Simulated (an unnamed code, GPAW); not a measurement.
**MoS2: accuracy in an optics calculation**

Which mesh, basis and number of bands does the spectrum of MoS2 need? The cell is first relaxed with the unnamed code.

Main program and level: GPAW 26.7.0; DFT, PBE, plane-wave PAW (GPAW data sets), scalar-relativistic, RPA, optical limit.

### Step 1. The structure

The cell holds 3 atoms: 1 Mo and 2 S. Cell: a = 3.169 Å, b = 3.169 Å, c = 30.061 Å, α = 90.0°, β = 90.0°, γ = 120.0°. It derives from MoS2. One layer cut from layered MoS2. Vacuum lies along c. The height across the vacuum is the one that the program set for its solve, not the one typed.

### Step 2. Relaxation

Spectra hang on bond lengths, so the cell is first brought to its minimum.

input.yaml reads:

```yaml
crystal:
  lattice:
    - [3.1689999973, 0.0, 0.0]
    - [-1.5844999987, 2.7444345023, 0.0]
    - [0.0, 0.0, 19.130296]
  atoms:
    - { symbol: Mo, position: [0.0, 0.0, 0.5] }
    - { symbol: S, position: [0.6666666667, 0.3333333333, 0.41818485] }
    - { symbol: S, position: [0.6666666667, 0.3333333333, 0.58181515] }
  periodic: [true, true, false]
kpoints:
  mp_grid: { grid: [8, 8, 1] }
scf:
  occupations: { method: fermi_dirac, width: 0.05 }
hamiltonian:
  xc: pbe
output:
  forces: true
  stress: true
relax:
  f_tol: 0.02
  max_steps: 50
  cell: {}
```

The run is started by

```sh
$ dft run input.yaml --threads 1 --pin off --max-ram 5120MiB --backend cpu --events-out ev --progress --plain --runs-dir out
```

Numbers of over 12 decimals in the logs are rounded to 6 here.

What it wrote:

```text
[...]
F+E_penalty+E_count = -6762.81580359 eV   max|allowed force component| = 1.846e-4 eV/Å   (the final SCF, on the basis selected at the relaxed cell)
  cell:  # Å, volume = 264.0345 Å³
    - [3.184683, 2.901040445873116e-11, 0]
    - [-1.592342, 2.758017, 0]
    - [0, 0, 30.060592]
  atoms:
    - { symbol: Mo, position: [-4.111937128504601e-17, 0, 0.318196] }
    - { symbol: S, position: [0.666667, 0.333333, 0.266210] }
    - { symbol: S, position: [0.666667, 0.333333, 0.370181] }
[key lines of the parts left out:]
SCF converged after 6 iterations
Free energy (F): -6762.815804 eV
Fermi energy:    -5.056694 eV
P = ½ c Tr σ = -0.0013 N/m
```

The job ended after 20 s (1 thread of Arm Neoverse V1, shared host; peak memory 0.4 GiB).

The relaxation ends with a largest force component of 1.8e-4 eV/Å.

### Step 3. Ground state

First the ground state: is it a metal or has it a gap?

The cell differs from the one that the last finished run ended in (c 30.061 → 19.130 Å).

gs.py reads:

```python
from ase import Atoms
from ase.dft.bandgap import bandgap
from gpaw import GPAW, PW, FermiDirac

atoms = Atoms(['Mo', 'S', 'S'],
              cell=[[3.184683325612, 0.000000000000, 0.000000000000],
                    [-1.592341662806, 2.758016662989, 0.000000000000],
                    [0.000000000000, 0.000000000000, 19.130296000000]],
              scaled_positions=[[1.000000000000, 0.000000000000, 0.500000000000],
                                [0.666666666667, 0.333333333333, 0.418312306300],
                                [0.666666666667, 0.333333333333, 0.581687693700]],
              pbc=[True, True, False])
atoms.calc = GPAW(mode=PW(500), xc='PBE', kpts={'size': (8, 8, 1), 'gamma': True},
                  occupations=FermiDirac(0.05), maxiter=150, txt='gs.txt')
print('energy (eV)', atoms.get_potential_energy())
print('Fermi level (eV)', atoms.calc.get_fermi_level())
print('valence electrons', atoms.calc.get_number_of_electrons())
print('gap (eV)', bandgap(atoms.calc, output=None)[0])
print('direct gap (eV)', bandgap(atoms.calc, direct=True, output=None)[0])
atoms.calc.write('gs.gpw')
```

The run is started by

```sh
$ OMP_NUM_THREADS=1 python gs.py
```

What it wrote:

```text
__  _  _
 | _ |_)|_||  |
 |__||  | ||/\| - 26.7.0

Versions:
  Python: 3.12.14
  ASE:    3.29.0
  Numpy:  2.5.5
  Scipy:  1.18.1
  Libxc:  7.0.0

Input parameters:
  mode=PW(ecut=500.0),
  kpts=MonkhorstPack(size=(8, 8, 1), gamma=True),
  maxiter=150,
  occupations=Occupations(name='fermi-dirac', width=0.05, fixmagmom=False),
  xc=XC(name='PBE')

Diagonalizing LCAO Hamiltonian
Converting LCAO to pw mode

        S

[...]
|         18 |         3.992 |     0.000 |
|         19 |         4.509 |     0.000 |

Gap: 1.815 eV
Transition (v -> c):
  (s=0, k=0, n=12, [0.00, 0.00, 0.00]) -> (s=0, k=6, n=13, [0.38, 0.38, 0.00])
Direct/indirect transitions are different
Direct gap: 1.962 eV
Transition at: (s=0, k=6, n=12, [0.38, 0.38, 0.00])
vacuum-level: 4.292  # V

--- standard output ---
energy (eV) -22.112060
Fermi level (eV) -0.780202
valence electrons 26.0
gap (eV) 1.815287
direct gap (eV) 1.962124
[key lines of the parts left out:]
Converged in 11 steps
Free energy:     -22.112060
dipole moment: (21.362812, -12.333824, 0.000005)  # |e|*Ang
```

There is a gap, 1.82 eV on this mesh (points off the mesh can give less), so no carriers' term is needed.

### Step 4. Bands for the response

At the fixed density, many empty bands are solved on the mesh of the response, since the spectrum sums over them.

nscf.py reads:

```python
from ase.dft.bandgap import bandgap
from gpaw import GPAW, FermiDirac

calc = GPAW('gs.gpw').fixed_density(kpts={'size': (20, 20, 1), 'gamma': True}, nbands=58, convergence={'bands': 52},
                                    occupations=FermiDirac(0.001), txt='nscf.txt')
print('gap (eV)', bandgap(calc, output=None)[0])
print('direct gap (eV)', bandgap(calc, direct=True, output=None)[0])
print('top band over the Fermi level (eV)', min(calc.get_eigenvalues(kpt=k)[51] for k in range(len(calc.get_ibz_k_points()))) - calc.get_fermi_level())
calc.write('full.gpw', mode='all')
```

The run is started by

```sh
$ OMP_NUM_THREADS=1 python nscf.py
```

What it wrote:

```text
Diagonalizing LCAO Hamiltonian
Converting LCAO to pw mode
convergence criteria:
- Maximum integral of absolute [eigenst]ate change: 4e-08 eV^2 / valence electron
maximum number of iterations: 150

SCF iterations
|iter     |      energy | eigst |  dens |
|iter:   1||             | +3.56 |       |
|iter:   2||             | +2.23 |       |
|iter:   3||             | +1.27 |       |
[...]
|iter:  14||             | -6.62 |       |
|iter:  15||             | -7.12 |       |
|iter:  16||             | -7.55c|       |
SCF steps: 16
  __  _  _
 | _ |_)|_||  |
 |__||  | ||/\| - 26.7.0

Versions:
  Python: 3.12.14
  ASE:    3.29.0
  Numpy:  2.5.5
  Scipy:  1.18.1
  Libxc:  7.0.0

Input parameters:
  mode=PW(ecut=500.0),
  convergence={'bands': 52},
  gpts=array([ 18,  18, 100]),
  kpts=MonkhorstPack(size=(20, 20, 1), gamma=True),
  maxiter=150,
  nbands=58,
  occupations=Occupations(name='fermi-dirac', width=0.001, fixmagmom=False),
  parallel={},
  xc=XC(name='PBE')

--- standard output ---
gap (eV) 1.672830
direct gap (eV) 1.718680
top band over the Fermi level (eV) 20.378597
```

### Step 5. Dielectric function, RPA

Transitions between filled and empty bands, summed over the zone, give the optical response, so mesh, band count and broadening shape it.

The induced potential is part of this response.

df.py reads:

```python
from gpaw.response.df import DielectricFunction

df = DielectricFunction('full.gpw', frequencies={'type': 'nonlinear', 'domega0': 0.03, 'omega2': 8},
                        ecut=60,
                        eta=0.15,
                        nbands=52,
                        truncation='2D',
                        txt='df.txt')
for direction in ['x']:
    df.get_polarizability(xc='RPA', direction=direction, filename=f'df_{direction}.csv')
```

The run is started by

```sh
$ OMP_NUM_THREADS=1 python df.py
```

What it wrote:

```text
Using integrator: PointIntegrator
NonLinearFrequencyDescriptor(from 0.000 to 86.247 eV, 527 points)
Nonperiodic BCs:  [False False  True]
Using integrator: PointIntegrator
NonLinearFrequencyDescriptor(from 0.000 to 86.247 eV, 527 points)
Nonperiodic BCs:  [False False  True]

Calculating chi0 body with:
    Ground state adapter containing:
    Number of spins: 1
    Number of kpoints: 400
    Number of irreducible kpoints: 44
    Number of completely occupied states: 13
    Number of partially occupied states: 13

    Linear response parametrization:
    q_c: [0.0, 0.0, 0.0]
[...]
Calculating chi0 optical extensions with:
    Ground state adapter containing:
    Number of spins: 1
    Number of kpoints: 400
    Number of irreducible kpoints: 44
    Number of completely occupied states: 13
    Number of partially occupied states: 13

    Linear response parametrization:
    Number of frequency points: 527
    Planewave cutoff: 60.0
    Number of bands: 52
    Number of planewaves: 157
    Broadening (eta): 0.15
Integrating chi0 head and wings.

Symmetries of q_c:
    Direct symmetries (Uq -> q): 12
    Indirect symmetries (TUq -> q): 12
In total 24 allowed symmetries.

44 groups of equivalent kpoints. 89.0% reduction.

Integral kind: spectral function wings
```

Values under the direct gap are tails of Lorentzian lines. The absorbance of the free sheet, E ∥ x by photon energy; read off at these points:

photon energy (eV), absorbance of the free sheet, E ∥ x (%) and a bar:
```
     0.00        0.0 
     0.50        0.0 
     1.00        0.2 
     1.50        0.8 #
     2.00        3.5 ######
     2.50        8.2 #############
     2.94       19.1 ##############################
     3.00       18.7 #############################
     3.50       14.8 #######################
     4.00       13.2 #####################
     4.29       15.9 #########################
     4.50       13.6 #####################
     5.00       12.5 ####################
     5.50       10.6 #################
     6.00       12.1 ###################
     6.23       13.1 #####################
     6.50       10.4 ################
     7.00        8.5 #############
     7.50        7.9 ############
     8.00        5.6 #########
     8.50        5.0 ########
     9.00        7.4 ############
     9.50        7.9 ############
    10.00        8.2 #############
    10.50       11.7 ##################
    10.74       12.7 ####################
    11.00       12.2 ###################
    11.50       10.5 #################
    12.00       10.5 #################
    12.50        8.6 ##############
    13.00        8.0 #############
    13.50        8.0 #############
    14.00        7.3 ###########
    14.50        6.7 ##########
```

The most distinct maxima of the absorbance of the free sheet, E ∥ x lie at 2.94, 4.29, 6.23 and 10.74 eV, the highest at 2.94 eV. 

### Step 6. K-mesh of the sum at mesh points

A plain sum over mesh points converges slowly, because sharp features of the joint density of states are sampled at few places.

df.py is that of step 5.

Each run of this series follows a band step on its own mesh, and only the first axis is run.

```
k-mesh of the sum at mesh points  static polarisability along x (Å)  against the last (%)  curve against the last (%)
                           8×8×1                              6.131                 +0.39                        12.9
                         10×10×1                              6.086                 -0.34                         8.0
                         14×14×1                              6.107                 +0.00                         4.4
                         20×20×1                              6.107                 +0.00                         0.0
```

The curve's departure is the area between Im ε of a run and of the last, over the area under the last, as far as both reach.

The absorbance of the free sheet has structure finer than the step of the table below, so its rows give means over 0.5 eV, whole bins alone (the curve runs from 0 to 15.0 eV). Peaks (eV: height): 8×8×1 3.06: 19.0, 4.24: 19.1, 6.12: 13.0, 10.38: 14.9, 11.79: 11.7; 14×14×1 2.94: 19.2, 3.94: 15.6, 10.59: 12.6; 20×20×1 2.94: 19.1, 4.29: 15.9, 6.23: 13.1, 10.74: 12.7.

The runs together. Absorbance of the free sheet against photon energy; means over each step:

```
photon energy (eV)  8×8×1 (%)  14×14×1 (%)  20×20×1 (%)
               0.5     0.0326       0.0327       0.0327
               1.0      0.162        0.166        0.166
               1.5      0.776        0.999        0.971
               2.0       4.09         3.31         3.31
               2.5       8.23         8.92         8.97
               3.0       18.0         17.3         17.3
               3.5       13.8         14.2         14.4
               4.0       13.4         14.5         14.2
               4.5       15.7         14.1         14.3
               5.0       11.3         12.6         12.7
               5.5       11.8         11.1         11.0
               6.0       11.8         12.4         12.3
               6.5       11.0         10.7         10.7
               7.0       8.67         8.29         8.37
               7.5       7.06         7.99         7.84
               8.0       5.68         5.51         5.70
               8.5       6.02         5.22         5.18
               9.0       7.38         7.07         7.01
               9.5       6.47         7.86         7.78
              10.0       7.99         8.60         8.97
              10.5       14.4         12.3         11.9
              11.0       10.9         11.9         12.0
              11.5       9.15         10.2         10.2
              12.0       11.2         9.83         10.0
              12.5       8.47         9.13         8.70
              13.0       8.56         7.77         8.09
              13.5       7.48         7.93         7.96
              14.0       7.21         7.49         7.33
              14.5       6.47         6.63         6.60
```

Even the cheapest run, 8×8×1, lies within 1 % of the last. The whole curve is within 5 % from 14×14×1 on.

### Step 7. Number of bands

Each empty band adds transitions at higher energy and a little to the static response.

df.py: that of step 6 with these lines changed.

```diff
@@ -5,3 +5,3 @@
                         eta=0.15,
-                        nbands=52,
+                        nbands=16,
                         truncation='2D',
```

The other runs of the series differ from it in this setting alone.

```
number of bands  static polarisability along x (Å)  against the last (%)  main peak (eV)
       16 bands                              5.164                -15.44            2.96
       19 bands                              5.631                 -7.80            2.96
       25 bands                              5.998                 -1.79            2.96
       36 bands                              6.086                 -0.35            2.95
       52 bands                              6.107                 +0.00            2.95
```

The runs together. The absorbance of the free sheet by photon energy; read off at these points:

```
photon energy (eV)  16 bands (%)  25 bands (%)  52 bands (%)
             0.000             0             0             0
             0.250       0.00658       0.00683       0.00690
             0.500        0.0278        0.0289        0.0292
             0.750        0.0694        0.0719        0.0727
             1.000         0.146         0.151         0.153
             1.250         0.301         0.311         0.315
             1.500         0.737         0.763         0.774
             1.750          2.08          2.16          2.19
             2.000          3.37          3.48          3.53
             2.250          4.29          4.42          4.49
             2.500          7.88          8.06          8.22
             2.750          15.1          15.3          15.5
             2.938          19.1          19.0          19.1
             3.000          18.9          18.8          18.7
             3.250          15.0          14.9          14.8
             3.500          14.9          14.8          14.8
             3.750          14.5          14.5          14.5
             4.000          12.8          13.3          13.2
             4.250          14.8          15.8          15.7
             4.290          14.9          15.9          15.9
             4.500          12.4          13.6          13.6
             4.750          12.5          13.7          13.7
             5.000          11.3          12.5          12.5
             5.250          10.5          11.7          11.7
             5.500          9.35          10.7          10.6
             5.750          10.2          11.7          11.7
```

From 36 bands on, the result stays within 1 % of the last run.

### Step 8. Local-field cutoff

This series holds local fields. The dielectric matrix grows with this cutoff, and its cost grows faster.

df.py: that of step 7 with these lines changed.

```diff
@@ -3,5 +3,5 @@
 df = DielectricFunction('full.gpw', frequencies={'type': 'nonlinear', 'domega0': 0.03, 'omega2': 8},
-                        ecut=60,
+                        ecut=10,
                         eta=0.15,
-                        nbands=16,
+                        nbands=52,
                         truncation='2D',
```

The other runs of the series differ from it in this setting alone.

```
local-field cutoff  static polarisability along x (Å)  against the last (%)  main peak (eV)  curve against the last (%)
             10 eV                              6.563                +10.51            2.83                        17.7
             20 eV                              6.502                 +9.48            2.83                        14.8
             40 eV                              6.144                 +3.44            2.93                         6.2
             60 eV                              6.107                 +2.82            2.95                         4.6
            100 eV                              5.939                 +0.00            3.00                         0.0
```

The absorbance of the free sheet has structure finer than the step of the table below, so its rows give means over 0.5 eV, whole bins alone (the curve runs from 0 to 15.0 eV). Peaks (eV: height): 10 eV 2.82: 18.8, 4.29: 16.2, 10.74: 16.3; 40 eV 2.94: 19.0, 4.29: 16.0, 6.23: 13.0, 10.81: 12.5; 100 eV 3.02: 19.3, 4.29: 15.3, 6.23: 13.1, 10.74: 12.8.

The runs together. Absorbance of the free sheet against photon energy; means over each step:

```
photon energy (eV)  10 eV (%)  40 eV (%)  100 eV (%)
               0.5     0.0372     0.0332      0.0311
               1.0      0.193      0.169       0.157
               1.5       1.18      0.994       0.916
               2.0       4.06       3.39        3.10
               2.5       11.5       9.36        8.07
               3.0       15.8       17.0        17.4
               3.5       13.6       14.2        14.5
               4.0       14.2       14.3        13.6
               4.5       14.8       14.3        13.7
               5.0       14.0       12.9        12.2
               5.5       12.5       11.2        10.7
               6.0       13.3       12.3        12.1
               6.5       10.6       10.7        11.0
               7.0       8.62       8.38        8.56
               7.5       7.96       7.75        8.23
               8.0       5.57       5.56        6.13
               8.5       5.25       5.14        5.32
               9.0       7.58       7.04        7.08
               9.5       8.96       7.77        7.88
              10.0       11.2       8.91        9.06
              10.5       15.2       11.7        12.0
              11.0       14.6       11.9        12.2
              11.5       12.2       10.2        10.3
              12.0       12.4       9.98        10.1
              12.5       10.7       8.66        8.78
              13.0       9.62       8.05        8.16
              13.5       9.78       7.88        8.10
              14.0       8.73       7.30        7.44
              14.5       7.79       6.62        6.65
```

The last two runs still differ by 2.8 %, so the local-field cutoff isn't converged to 1 % within this series. The whole curve is within 5 % from 60 eV on.

### Step 9. Summary of results

* k-mesh of the sum at mesh points: 8×8×1 (6.131 Å)
* number of bands: 36 bands (6.086 Å)
* local-field cutoff: not converged (5.939 Å)

**Reading.** Settings that hold the static response within 1 %: number of bands: 36 bands; k-mesh of the sum at mesh points: 8×8×1. Not converged here: local-field cutoff. The static response is most sensitive to the number of bands, where the cheapest run is off by 15.4 %. For the whole curve within 5 %: k-mesh of the sum at mesh points: 14×14×1; local-field cutoff: 60 eV. Converging each setting alone doesn't prove that they hold together. Convergence concerns the numerics only. Excitons and phonon-assisted transitions are missing; PBE gaps are as a rule too small, which pulls the onset down and the polarisability up. The sum runs over mesh points, so small or evenly spaced maxima can still be ripples of the mesh. GPAW gives the polarisability directly, with the Coulomb interaction cut off across the sheet. The mesh misses the corner K of the hexagonal zone, so gaps read from it can be too wide where band edges lie there. In this version of GPAW the matrix elements of the optical limit are incomplete, which can lower ε − 1 by up to a tenth where first-row anions or d states rule, and shift it by more in d metals. Besides steps told in other documents, this task had 1 step that the program refused or didn't finish; those not told in a step above aren't shown.

[Machine, clock and banner lines and Python warnings are left out of the logs.]

[Logs are printed without paths, hosts, clocks, repeated set-up lines and the standing remarks that a program may print on its own settings, such as how far it seeks lower states.]

[Hosts, paths, dates, database ids (printed as entryN), source tags and the programs' standing remarks are cut or masked in the printed files.]
